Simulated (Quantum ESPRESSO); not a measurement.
# Angle-resolved view of monolayer T-CdCl2, strain +2 %, part 3 of 3

How far below the vacuum do the levels of monolayer T-CdCl2, strain +2 % lie, and where along the normal do they sit? Spin–orbit coupling is left out of the bands unless a step names it.

Quantum ESPRESSO 7.5; DFT, PBEsol, plane waves, ultrasoft GBRV pseudopotentials, scalar-relativistic.

So far, gap on the k-mesh (eV): step 2 (relaxation) 3.87.

## (5) Bands by layer

The bands are solved at chosen points on the fixed potential, and their plane-wave coefficients give each state's share by layer.

The input, bands.in:

```
&control
  calculation = 'bands'
  prefix = 'pes'
  outdir = './tmp'
  pseudo_dir = './pp'
  verbosity = 'high'
/
&system
  ibrav = 0
  nat = 3
  ntyp = 2
  ecutwfc = 40.0
  ecutrho = 200.0
  occupations = 'smearing'
  nbnd = 21
  smearing = 'fd'
  degauss = 0.00147
/
&electrons
  conv_thr = 1.8e-08
  mixing_beta = 0.3
  electron_maxstep = 120
  mixing_mode = 'local-TF'
  diago_full_acc = .true.
/
ATOMIC_SPECIES
Cl 35.4500 cl_pbesol_v1.4.uspp.F.UPF
Cd 112.4140 cd_pbesol_v1.uspp.F.UPF
CELL_PARAMETERS angstrom
 3.926999720 0.000000000 0.000000000
 -1.963499860 3.400879930 0.000000000
 0.000000000 0.000000000 17.909997220
ATOMIC_POSITIONS crystal
Cl 0.333333330 0.666666670 0.576567210
Cd 0.666666670 0.333333330 0.500000000
Cl 0.000000000 0.000000000 0.423432790
K_POINTS crystal
48
 0.33333333 0.33333333 0.00000000 1
 0.31666667 0.31666667 0.00000000 1
 0.30000000 0.30000000 0.00000000 1
 0.28333333 0.28333333 0.00000000 1
 0.26666667 0.26666667 0.00000000 1
 0.25000000 0.25000000 0.00000000 1
 ! [... 40 more points ...]
 0.36666667 0.26666667 0.00000000 1
 0.35000000 0.30000000 0.00000000 1
```

Run with:

```sh
OMP_NUM_THREADS=1 mpirun -n 4 pw.x -nk 4 -in bands.in > bands.out
```

The log of the run:

```text
[banner, memory and clock lines left out]
Program PWSCF v.7.5 starts

          URL

     Atomic positions and unit cell read from directory:
     ./tmp/pes.save/

     Message from routine setup:
     using ibrav=0 with symmetry is DISCOURAGED, use correct ibrav instead

     G-vector sticks info

     bravais-lattice index     =            0
     lattice parameter (alat)  =       7.4210  a.u.
     unit-cell volume          =    1614.1515 (a.u.)^3
     number of atoms/cell      =            3
     number of atomic types    =            2
     number of electrons       =        26.00
     number of Kohn-Sham states=           21
     kinetic-energy cutoff     =      40.0000  Ry
     charge density cutoff     =     200.0000  Ry
     Exchange-correlation= SLA  PW   PSX  PSC
                           (   1   4  10   8   0   0   0)

     celldm(1)=   7.420954  celldm(2)=   0.000000  celldm(3)=   0.000000
     celldm(4)=   0.000000  celldm(5)=   0.000000  celldm(6)=   0.000000

     crystal axes: (cart. coord. in units of alat)
               a(1) = (   1.000000   0.000000   0.000000 )
               a(2) = (  -0.500000   0.866025   0.000000 )
               a(3) = (   0.000000   0.000000   4.560733 )

     reciprocal axes: (cart. coord. in units 2 pi/alat)
               b(1) = (  1.000000  0.577351 -0.000000 )
               b(2) = (  0.000000  1.154701  0.000000 )
               b(3) = (  0.000000 -0.000000  0.219263 )

     PseudoPot. # 1 for Cl read from file:
     ./pp/cl_pbesol_v1.4.uspp.F.UPF
     Pseudo is Ultrasoft + core correction, Zval =  7.0
     Generated by new atomic code, or converted to UPF format
     Using radial grid of  909 points,  6 beta functions with:
                l(1) =   0
                l(2) =   0
                l(3) =   1
                l(4) =   1
                l(5) =   2
                l(6) =   2
     Q(r) pseudized with  8 coefficients,  rinner =    1.300   1.300   1.300
                                                       1.300   1.300

     PseudoPot. # 2 for Cd read from file:
     ./pp/cd_pbesol_v1.uspp.F.UPF
     Pseudo is Ultrasoft + core correction, Zval = 12.0
     Generated by new atomic code, or converted to UPF format
     Using radial grid of  889 points,  6 beta functions with:
                l(1) =   0
                l(2) =   0
                l(3) =   1
                l(4) =   1
                l(5) =   2
                l(6) =   2
     Q(r) pseudized with  6 coefficients,  rinner =    1.000   1.000   1.000
                                                       1.000   1.000

     atomic species   valence    mass     pseudopotential
     Cl                7.00    35.45000     Cl( 1.00)
     Cd               12.00   112.41400     Cd( 1.00)

     12 Sym. Ops., with inversion, found ( 6 have fractional translation)

                                    s                        frac. trans.

      isym =  1     identity

 cryst.   s( 1) = (     1          0          0      )
                  (     0          1          0      )
                  (     0          0          1      )

 cart.    s( 1) = (  1.0000000  0.0000000  0.0000000 )
                  (  0.0000000  1.0000000  0.0000000 )
                  (  0.0000000  0.0000000  1.0000000 )

      isym =  2     180 deg rotation - cart. axis [1,0,0]

 cryst.   s( 2) = (     1          0          0      )    f =( -0.3333333 )
                  (    -1         -1          0      )       (  0.3333333 )
                  (     0          0         -1      )       (  0.0000000 )

 cart.    s( 2) = (  1.0000000  0.0000000  0.0000000 )    f =( -0.5000000 )
                  (  0.0000000 -1.0000000  0.0000000 )       (  0.2886750 )
                  (  0.0000000  0.0000000 -1.0000000 )       (  0.0000000 )

      isym =  3     120 deg rotation - cryst. axis [0,0,1]

 cryst.   s( 3) = (     0          1          0      )
                  (    -1         -1          0      )
                  (     0          0          1      )

 cart.    s( 3) = ( -0.5000000 -0.8660258  0.0000000 )
                  (  0.8660250 -0.5000000  0.0000000 )
                  (  0.0000000  0.0000000  1.0000000 )

      isym =  4     120 deg rotation - cryst. axis [0,0,-1]

 cryst.   s( 4) = (    -1         -1          0      )
                  (     1          0          0      )
                  (     0          0          1      )

 cart.    s( 4) = ( -0.5000000  0.8660258  0.0000000 )
[...]
isym =  5     180 deg rotation - cryst. axis [0,1,0]

 cryst.   s( 5) = (    -1         -1          0      )    f =( -0.3333333 )
                  (     0          1          0      )       (  0.3333333 )
                  (     0          0         -1      )       (  0.0000000 )

 cart.    s( 5) = ( -0.5000000 -0.8660258  0.0000000 )    f =( -0.5000000 )
                  ( -0.8660250  0.5000000  0.0000000 )       (  0.2886750 )
                  (  0.0000000  0.0000000 -1.0000000 )       (  0.0000000 )

      isym =  6     180 deg rotation - cryst. axis [1,1,0]

 cryst.   s( 6) = (     0          1          0      )    f =( -0.3333333 )
                  (     1          0          0      )       (  0.3333333 )
                  (     0          0         -1      )       (  0.0000000 )

 cart.    s( 6) = ( -0.5000000  0.8660258  0.0000000 )    f =( -0.5000000 )
[...]
cart. coord. in units 2pi/alat
        k(    1) = (   0.3333333   0.5773505   0.0000000), wk =   0.0416667
        k(    2) = (   0.3166667   0.5484830   0.0000000), wk =   0.0416667
        k(    3) = (   0.3000000   0.5196155   0.0000000), wk =   0.0416667
        k(    4) = (   0.2833333   0.4907480   0.0000000), wk =   0.0416667
        k(    5) = (   0.2666667   0.4618804   0.0000000), wk =   0.0416667
        k(    6) = (   0.2500000   0.4330129   0.0000000), wk =   0.0416667
        k(    7) = (   0.2333333   0.4041454   0.0000000), wk =   0.0416667
        k(    8) = (   0.2166667   0.3752779   0.0000000), wk =   0.0416667
        k(    9) = (   0.2000000   0.3464103   0.0000000), wk =   0.0416667
        k(   10) = (   0.1833333   0.3175428   0.0000000), wk =   0.0416667
[...]
cryst. coord.
[...]
k(   44) = (   0.4166667   0.1666667   0.0000000), wk =   0.0416667
        k(   45) = (   0.4000000   0.2000000   0.0000000), wk =   0.0416667
        k(   46) = (   0.3833333   0.2333333   0.0000000), wk =   0.0416667
        k(   47) = (   0.3666667   0.2666667   0.0000000), wk =   0.0416667
        k(   48) = (   0.3500000   0.3000000   0.0000000), wk =   0.0416667

     Dense  grid:    77049 G-vectors     FFT dimensions: (  36,  36, 160)

     Smooth grid:    55079 G-vectors     FFT dimensions: (  30,  30, 144)

     Dynamical RAM for                 wfc:       2.21 MB

     Dynamical RAM for     wfc (w. buffer):       2.21 MB

     Dynamical RAM for           str. fact:       2.35 MB

     Dynamical RAM for           local pot:       0.00 MB

     Dynamical RAM for          nlocal pot:       5.68 MB

     Dynamical RAM for                qrad:       2.27 MB

     Dynamical RAM for          rho,v,vnew:       8.27 MB

     Dynamical RAM for           G-vectors:       4.83 MB

     Dynamical RAM for          h,s,v(r/c):       0.08 MB

     Dynamical RAM for          <psi|beta>:       0.02 MB

     Dynamical RAM for                 psi:       4.42 MB

     Dynamical RAM for                hpsi:       4.42 MB

     Dynamical RAM for                spsi:       4.42 MB

     Dynamical RAM for      wfcinit/wfcrot:       4.43 MB

     Dynamical RAM for           addusdens:      56.14 MB

     Check: negative core charge=   -0.000001

     The potential is recalculated from file :
     ./tmp/pes.save/charge-density

     negative rho (up, down):  5.018E-02 0.000E+00
     Starting wfcs are   17 randomized atomic wfcs +    4 random wfcs

     Band Structure Calculation
     Davidson diagonalization with overlap

     Computing kpt #:     1  of    12 on this pool

     Computing kpt #:     2  of    12 on this pool

     Computing kpt #:     3  of    12 on this pool

     Computing kpt #:     4  of    12 on this pool

     Computing kpt #:     5  of    12 on this pool

     Computing kpt #:     6  of    12 on this pool

     Computing kpt #:     7  of    12 on this pool

     Computing kpt #:     8  of    12 on this pool

     Computing kpt #:     9  of    12 on this pool

     Computing kpt #:    10  of    12 on this pool

     Computing kpt #:    11  of    12 on this pool

     Computing kpt #:    12  of    12 on this pool

     ethr =  6.92E-11,  avg # of iterations = 58.7

     End of band structure calculation

          k = 0.3333 0.5774 0.0000 (  6876 PWs)   bands (ev):

   -17.5278 -17.5278 -10.6616 -10.6616 -10.4930 -10.4930 -10.4707  -7.8779
    -6.6171  -6.6171  -6.2030  -4.7764  -4.7764   0.7740   4.2046   4.2046
     4.7843   5.4394   5.7523   5.7523   6.8096

          k = 0.3167 0.5485 0.0000 (  6862 PWs)   bands (ev):

   -17.5354 -17.5223 -10.6805 -10.6492 -10.4971 -10.4927 -10.4637  -7.8750
    -6.6318  -6.6155  -6.1717  -4.8056  -4.7473   0.7660   4.1431   4.2060
     4.8174   5.4251   5.6907   5.7982   6.7617

          k = 0.3000 0.5196 0.0000 (  6876 PWs)   bands (ev):

   -17.5475 -17.5167 -10.7033 -10.6432 -10.5064 -10.4896 -10.4521  -7.8652
    -6.6699  -6.5967  -6.0954  -4.8350  -4.7193   0.7456   4.0721   4.1282
     4.8761   5.3771   5.6186   5.8415   6.5885

          k = 0.2833 0.4907 0.0000 (  6872 PWs)   bands (ev):

   -17.5646 -17.5111 -10.7270 -10.6420 -10.5169 -10.4868 -10.4424  -7.8475
    -6.7040  -6.5623  -5.9981  -4.8626  -4.6956   0.7176   3.9857   4.0182
     4.9125   5.2914   5.5489   5.8760   6.3356

          k = 0.2667 0.4619 0.0000 (  6858 PWs)   bands (ev):

   -17.5868 -17.5056 -10.7496 -10.6436 -10.5283 -10.4873 -10.4366  -7.8208
    -6.7197  -6.5144  -5.8927  -4.8864  -4.6785   0.6858   3.8805   3.8973
     4.9136   5.1720   5.4794   5.8401   6.0653

          k = 0.2500 0.4330 0.0000 (  6869 PWs)   bands (ev):

[...]
4.8799   5.0243   5.4060   5.6886   5.8125

          k = 0.2333 0.4041 0.0000 (  6887 PWs)   bands (ev):

[...]
4.8033   4.8516   5.3357   5.5196   5.6022

          k = 0.2167 0.3753 0.0000 (  6903 PWs)   bands (ev):

[...]
4.6602   4.6712   5.2750   5.3716   5.4614

          k = 0.2000 0.3464 0.0000 (  6903 PWs)   bands (ev):

[...]
4.4605   4.4927   5.1985   5.2410   5.4225

          k = 0.1833 0.3175 0.0000 (  6903 PWs)   bands (ev):

[...]
4.2628   4.2936   5.1104   5.1181   5.4658

[...]
k = 0.4167 0.4330 0.0000 (  6872 PWs)   bands (ev):

[...]
5.1292   5.1483   5.5595   5.6687   6.3957

          k = 0.4000 0.4619 0.0000 (  6856 PWs)   bands (ev):

[...]
5.0859   5.2153   5.6220   5.6548   6.4929

          k = 0.3833 0.4907 0.0000 (  6860 PWs)   bands (ev):

[...]
-6.7922  -6.5161  -5.9995  -4.8307  -4.7067   0.6788   3.6463   4.4081
     4.9995   5.3062   5.6496   5.6958   6.6031

          k = 0.3667 0.5196 0.0000 (  6864 PWs)   bands (ev):

   -17.5382 -17.5242 -10.7039 -10.6506 -10.5057 -10.4803 -10.4497  -7.8694
    -6.7142  -6.5666  -6.0939  -4.8226  -4.7256   0.7332   3.8870   4.3295
     4.9041   5.3818   5.6642   5.7567   6.7109

          k = 0.3500 0.5485 0.0000 (  6872 PWs)   bands (ev):

   -17.5332 -17.5243 -10.6803 -10.6505 -10.4992 -10.4888 -10.4638  -7.8755
    -6.6486  -6.6008  -6.1712  -4.8029  -4.7492   0.7644   4.0877   4.2640
     4.8207   5.4260   5.7031   5.7792   6.7841

     XML data file, pseudopotentials, collected wavefunctions

                                        0.00s GPU  (     768 calls)
```

The job ended after 38 s (4 MPI ranks of Arm Neoverse V1, shared host).

A(k,E), total over k along the path and E. Zero: valence-band maximum.

Values in eV⁻¹, 12 rows by 16 columns, each cell a mean:
```
0.74 0.84 0.91 0.94 0.70 0.12 0.08 0.09 0.35 0.91 0.95 0.94 0.92 0.94 0.90 0.74
0.03 0.03 0.04 0.06 0.35 0.92 0.94 0.95 0.69 0.13 0.07 0.09 0.10 0.07 0.04 0.03
0.02 0.02 0.02 0.03 0.03 0.06 0.11 0.08 0.04 0.03 0.03 0.03 0.03 0.02 0.02 0.02
0.02 0.02 0.03 0.03 0.03 0.04 0.04 0.04 0.03 0.03 0.03 0.03 0.03 0.03 0.02 0.02
0.05 0.05 0.05 0.05 0.06 0.07 0.08 0.08 0.07 0.06 0.06 0.06 0.06 0.06 0.05 0.05
0.61 0.76 0.72 0.52 0.62 1.06 1.56 1.30 0.96 0.94 1.03 1.21 1.31 1.10 0.78 0.61
1.52 1.46 2.02 2.58 3.00 3.74 3.44 3.64 3.36 2.56 1.84 1.35 1.14 1.25 1.40 1.52
1.53 1.72 1.74 1.99 1.57 0.44 0.25 0.30 0.91 1.64 1.70 1.63 1.69 1.77 1.80 1.55
1.62 1.36 0.89 0.69 0.95 0.98 0.97 0.98 0.98 0.86 0.94 1.11 1.10 1.12 1.28 1.60
1.00 0.99 0.91 0.52 0.15 0.09 0.07 0.08 0.11 0.29 0.78 0.98 1.04 1.04 1.02 1.00
0.08 0.07 0.06 0.04 0.03 0.02 0.02 0.02 0.03 0.03 0.05 0.08 0.09 0.09 0.09 0.08
0.13 0.14 0.14 0.04 0.01 0.01 0.01 0.01 0.01 0.01 0.10 0.30 0.38 0.35 0.28 0.14
```
Columns: k along the path (Å⁻¹) from 0 to 2.52; rows upwards: E (eV) from -5.55 to 5.39.

A(k,E), top over k along the path and E. Zero: valence-band maximum.

Ten even steps from '0' (0.00 eV⁻¹) to '9' (1.47 eV⁻¹), each cell a mean:
```
222222100000000000011000012222
000000012000000022111222210000
000000000121012200000000000000
000000000001110000000000000000
000000000000000000000000000000
000000000000000000000000000000
000000000000000000000000000000
000000000000000000000000000000
000000000000000000000000000000
000000000000000000000000000000
222322112346764444444555543222
655556799998889975443333345556
001234334787667767543322221000
344322564100000134344555444443
765555310000000001331111133467
222210001222222211012333333322
001122221100000012222111111000
222210000000000000001222222222
000000000000000000000000000000
000000000000000000000000000000
000000000000000000000000000000
000000000000000000000000000000
```
Columns: k along the path (Å⁻¹) from 0 to 2.52; rows upwards: E (eV) from -5.55 to 5.39.

A(k,E), middle over k along the path and E. Zero: valence-band maximum.

Values in eV⁻¹, 12 rows by 16 columns, each cell a mean:
```
0.25 0.28 0.33 0.32 0.22 0.03 0.02 0.02 0.11 0.30 0.34 0.32 0.30 0.31 0.30 0.25
0.01 0.01 0.01 0.02 0.11 0.28 0.28 0.28 0.21 0.04 0.02 0.03 0.03 0.02 0.01 0.01
0.00 0.00 0.01 0.01 0.01 0.01 0.03 0.02 0.01 0.01 0.01 0.01 0.01 0.01 0.01 0.00
0.00 0.00 0.01 0.01 0.01 0.01 0.01 0.01 0.01 0.01 0.01 0.01 0.01 0.01 0.00 0.00
0.01 0.01 0.01 0.01 0.01 0.01 0.01 0.01 0.01 0.01 0.01 0.01 0.01 0.01 0.01 0.01
0.08 0.11 0.12 0.08 0.07 0.11 0.16 0.13 0.09 0.09 0.11 0.13 0.14 0.13 0.11 0.08
0.20 0.18 0.26 0.32 0.38 0.46 0.40 0.44 0.43 0.36 0.29 0.21 0.16 0.16 0.17 0.20
0.17 0.24 0.33 0.35 0.23 0.06 0.04 0.04 0.13 0.26 0.26 0.23 0.24 0.25 0.25 0.18
0.32 0.23 0.16 0.17 0.26 0.29 0.29 0.29 0.28 0.23 0.20 0.20 0.19 0.19 0.23 0.31
0.23 0.23 0.24 0.14 0.04 0.02 0.02 0.02 0.03 0.08 0.21 0.25 0.25 0.25 0.24 0.23
0.02 0.02 0.02 0.01 0.01 0.00 0.00 0.00 0.01 0.01 0.02 0.03 0.04 0.04 0.03 0.02
0.08 0.10 0.10 0.03 0.00 0.00 0.00 0.00 0.00 0.00 0.08 0.23 0.28 0.26 0.21 0.08
```
Columns: k along the path (Å⁻¹) from 0 to 2.52; rows upwards: E (eV) from -5.55 to 5.39.

Peaks of A(k,E) at the labelled points: for each region the eleven nearest the zero at most, each over 6 % of that point's highest, and the highest may be left out; weight and spread sum the levels within three half widths or 0.3 eV, so near peaks share levels. Peaks of the spectral function, the first 40 of 42 rows:

| point | weight on | E (eV) | A (1/eV) | weight near the peak | rms spread of levels (eV) |
| --- | --- | --- | --- | --- | --- |
| K | total | -3.25 | 3.241 | 1 | 0 |
| K | total | -1.99 | 6.579 | 2 | 0 |
| K | total | -1.59 | 3.56 | 1 | 0 |
| K | total | -0.15 | 6.402 | 2 | 0 |
| K | top | -3.25 | 0.95 | 0.293 | 0 |
| K | top | -1.99 | 2.113 | 0.638 | 0 |
| K | top | -1.59 | 1.411 | 0.407 | 0 |
| K | top | -0.15 | 2.218 | 0.693 | 0 |
| K | middle | -3.25 | 0.743 | 0.23 | 0 |
| K | middle | -1.99 | 1.324 | 0.411 | 0 |
| K | middle | -1.59 | 0.225 | 0.045 | 0 |
| K | middle | -0.15 | 0.862 | 0.269 | 0 |
| Γ | total | -2.41 | 3.209 | 1 | 0 |
| Γ | total | -0.59 | 7.755 | 3 | 0.063 |
| Γ | total | -0.01 | 6.698 | 2 | 0 |
| Γ | total | 3.87 | 3.199 | 1 | 0 |
| Γ | top | -2.41 | 0.858 | 0.266 | 0 |
| Γ | top | -0.59 | 2.84 | 1.055 | 0.06 |
| Γ | top | -0.01 | 2.549 | 0.765 | 0 |
| Γ | top | 3.87 | 0.747 | 0.233 | 0 |
| Γ | middle | -2.41 | 0.989 | 0.311 | 0 |
| Γ | middle | -0.49 | 0.864 | 0.359 | 0.066 |
| Γ | middle | -0.01 | 0.661 | 0.193 | 0 |
| Γ | middle | 3.87 | 0.966 | 0.303 | 0 |
| M | total | -3.19 | 3.259 | 1 | 0 |
| M | total | -2.51 | 3.285 | 1 | 0 |
| M | total | -1.49 | 3.407 | 1 | 0 |
| M | total | -1.07 | 3.43 | 1 | 0 |
| M | total | -0.03 | 5.634 | 2 | 0.037 |
| M | total | 4.81 | 3.18 | 1 | 0 |
| M | top | -3.19 | 0.953 | 0.292 | 0 |
| M | top | -2.51 | 1.115 | 0.341 | 0 |
| M | top | -1.49 | 1.222 | 0.361 | 0 |
| M | top | -1.07 | 1.159 | 0.337 | 0 |
| M | top | -0.03 | 2.043 | 0.723 | 0.037 |
| M | top | 4.81 | 0.808 | 0.254 | 0 |
| M | middle | -3.19 | 0.785 | 0.242 | 0 |
| M | middle | -2.51 | 0.542 | 0.163 | 0 |
| M | middle | -1.49 | 0.419 | 0.119 | 0 |
| M | middle | -1.07 | 0.548 | 0.162 | 0 |

States with weight above 0.08 nearest the zero at K of the zone, within the window kept, -5.8 to 5.4 eV (levels that the program groups as degenerate share a row):

| E (eV) | weight, total | weight, top | weight, middle |
| --- | --- | --- | --- |
| -5.85 | 1.00 | 0.06 | 0.57 |
| -3.26 | 1.00 | 0.29 | 0.23 |
| -2.00 | 2.00 | 0.64 | 0.41 |
| -1.58 | 1.00 | 0.41 | 0.04 |
| -0.15 | 2.00 | 0.69 | 0.27 |

States with weight above 0.08 nearest the zero at Γ of the zone, within the window kept, -5.8 to 5.4 eV (levels that the program groups as degenerate share a row):

| E (eV) | weight, total | weight, top | weight, middle |
| --- | --- | --- | --- |
| -2.41 | 1.00 | 0.27 | 0.31 |
| -0.60 | 2.00 | 0.76 | 0.16 |
| -0.47 | 1.00 | 0.29 | 0.20 |
| -0.01 | 2.00 | 0.77 | 0.19 |
| 3.87 | 1.00 | 0.23 | 0.30 |

States with weight above 0.08 nearest the zero at M of the zone, within the window kept, -5.8 to 5.4 eV (levels that the program groups as degenerate share a row):

| E (eV) | weight, total | weight, top | weight, middle |
| --- | --- | --- | --- |
| -5.78 | 1.00 | 0.01 | 0.90 |
| -5.72 | 1.00 | 0.06 | 0.71 |
| -3.20 | 1.00 | 0.29 | 0.24 |
| -2.50 | 1.00 | 0.34 | 0.16 |
| -1.50 | 1.00 | 0.36 | 0.12 |
| -1.07 | 1.00 | 0.34 | 0.16 |
| -0.07 | 1.00 | 0.31 | 0.18 |
| 0.00 | 1.00 | 0.41 | 0.06 |
| 4.81 | 1.00 | 0.25 | 0.33 |

## (6) Summary of results

- ionisation potential: 8.00 eV
- electron affinity (Kohn–Sham): 4.13 eV

The valence top of monolayer T-CdCl2, strain +2 % lies 8.00 eV below the vacuum and the lowest empty level 4.13 eV. The gap on the path is nearly direct (the least direct gap, at Γ, is within 0.03 eV). The strain counts from the parent's lattice, not from this functional's own. Spin–orbit coupling is left out, which matters for the heavy atoms here. The affinity uses the Kohn–Sham gap, which is too small, so the true affinity is lower and the true ionisation potential usually higher.

[Logs are printed without paths, hosts, clocks, repeated set-up lines and the standing remarks that a program may print on its own settings, such as how far it seeks lower states.]

[Hosts, paths, dates, database ids (printed as entryN), source tags and the programs' standing remarks are cut or masked in the printed files.]

[Maps of the electrostatic potential energy from the unnamed code leave out the sawtooth potential of an applied field or a dipole correction, so their vacuum need not be flat; work functions include it.]
